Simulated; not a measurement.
An input for the program (HfO2 (P4_2/mnm)):

```yaml
crystal:
  lattice:
    - [4.8616683199, 0.0, 0.0]
    - [0.0, 4.8616683199, 0.0]
    - [0.0, 0.0, 3.20541541]
  atoms:
    - { symbol: Hf, position: [0.0, 0.0, 0.0] }
    - { symbol: Hf, position: [0.5, 0.5, 0.5] }
    - { symbol: O, position: [0.1946512893, 0.8053487107, 0.5] }
    - { symbol: O, position: [0.3053487107, 0.3053487107, 0.0] }
    - { symbol: O, position: [0.6946512893, 0.6946512893, 0.0] }
    - { symbol: O, position: [0.8053487107, 0.1946512893, 0.5] }
kpoints:
  mp_grid: { grid: [4, 4, 4] }
  band_path:
    path:
      - [0.0, 0.0, 0.0]
      - [0.0, 0.5, 0.0]
      - [0.5, 0.5, 0.0]
      - [0.0, 0.0, 0.5]
      - [0.0, 0.5, 0.5]
      - [0.5, 0.5, 0.5]
    npoints: 1
hamiltonian:
  xc: hse06
  pseudopotentials: { kind: paw, paw: { folder: soft_1 } }
scf:
  occupations: { method: fixed }
  n_extra_bands: 6
output:
  eigenvalues: true
  write_density: true
  write_potential: true
  elf: true
  volumetric_format: npy
```

```sh
dft run input.yaml --threads 4 --pin off --max-ram 138240MiB --backend cuda --events-out ev --progress --plain --runs-dir out --devices 1 --max-vram 26GiB
```

How long will it take on 1 × NVIDIA H100 80GB HBM3 (shared by 3 runs) with 4 threads of AMD EPYC 7R13 (Zen 3), shared host, and how much memory?

It took 19 s; on shared hardware allow 9.7 s to 39 s. Peak host memory was 1.4 GiB. The sizes that set the cost: 1487 plane waves a state, 18 irreducible k points and 17 SCF cycles.

Exact exchange couples every pair of k points and filled bands, so it costs far more than a semilocal run.

[Paths, hosts, dates, memory and timing lines, banners, echoed tables and standing remarks are left out of the program output.]

[Logs are printed without paths, hosts, clocks, repeated set-up lines and the standing remarks that a program may print on its own settings, such as how far it seeks lower states.]

[Runs of the session that timed out or met a known fault of the program may be left out.]

[Cells called generated may have been cut or substituted from an entry of the Crystallography Open Database or the Materials Project.]

[Hosts, paths, dates, database ids (printed as entryN), source tags and the programs' standing remarks are cut or masked in the printed files.]
